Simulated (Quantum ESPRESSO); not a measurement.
Entries from a set of simulations; values are calculated unless marked as measured.

## Dielectric function and optical constants of BaF2 (Frankdicksonite)

It takes space group Fm-3m (No. 225, cubic). The conventional cell has a = 6.200 Å, b = 6.200 Å, c = 6.200 Å, α = 90.00°, β = 90.00°, γ = 90.00°. Ba has 8 F at 2.68 Å nearest. Nearest to F lie 4 Ba at 2.68 Å. Farther neighbours and most contacts between anions are not listed.

```
method                                                                                                             : DFT, PBE, plane waves with norm-conserving potentials (PseudoDojo), scalar-relativistic, independent-particle optical response without local fields and without the non-local commutator (and 2 further levels or steps)
program                                                                                                            : Quantum ESPRESSO 7.5
settings of one run                                                                                                : response mesh 9×9×9, line width 0.2 eV, cutoff 90 Ry
cost                                                                                                               : 4 runs, 9.6 min in all on 4 MPI ranks of Arm Neoverse V2, shared host (the runs of this entry)
notes                                                                                                              : Excitons and phonon-assisted transitions are missing, and so are local fields; PBE gaps are as a rule too small, which pulls the onset down and ε∞ up. Spin-orbit coupling is left out although heavy atoms are present. epsilon.x leaves out the commutator of the non-local potential, so its intensities are off, as a rule too high.
electronic dielectric constant ε∞, mean over x, y and z (by symmetry where fewer were run) (independent particles) : 2.62
main peak of Im epsilon, first axis                                                                                : 9.82 eV
```

At this level (PBE, independent particles) BaF2 has ε∞ = 2.62 and n = 1.62 at 1550 nm, and Im ε peaks at 9.8 eV. Distinct maxima of Im ε, read by a parabola through the highest points, lie at 9.82 eV (6.6), 10.35 eV (5.1), 17.60 eV (4.7) and 19.65 eV (3.6).

[Machine, clock, banner and «Message from routine» lines are left out of the logs.]

[Logs are printed without paths, hosts, clocks, repeated set-up lines and the standing remarks that a program may print on its own settings, such as how far it seeks lower states.]

[Hosts, paths, dates, database ids (printed as entryN), source tags and the programs' standing remarks are cut or masked in the printed files.]
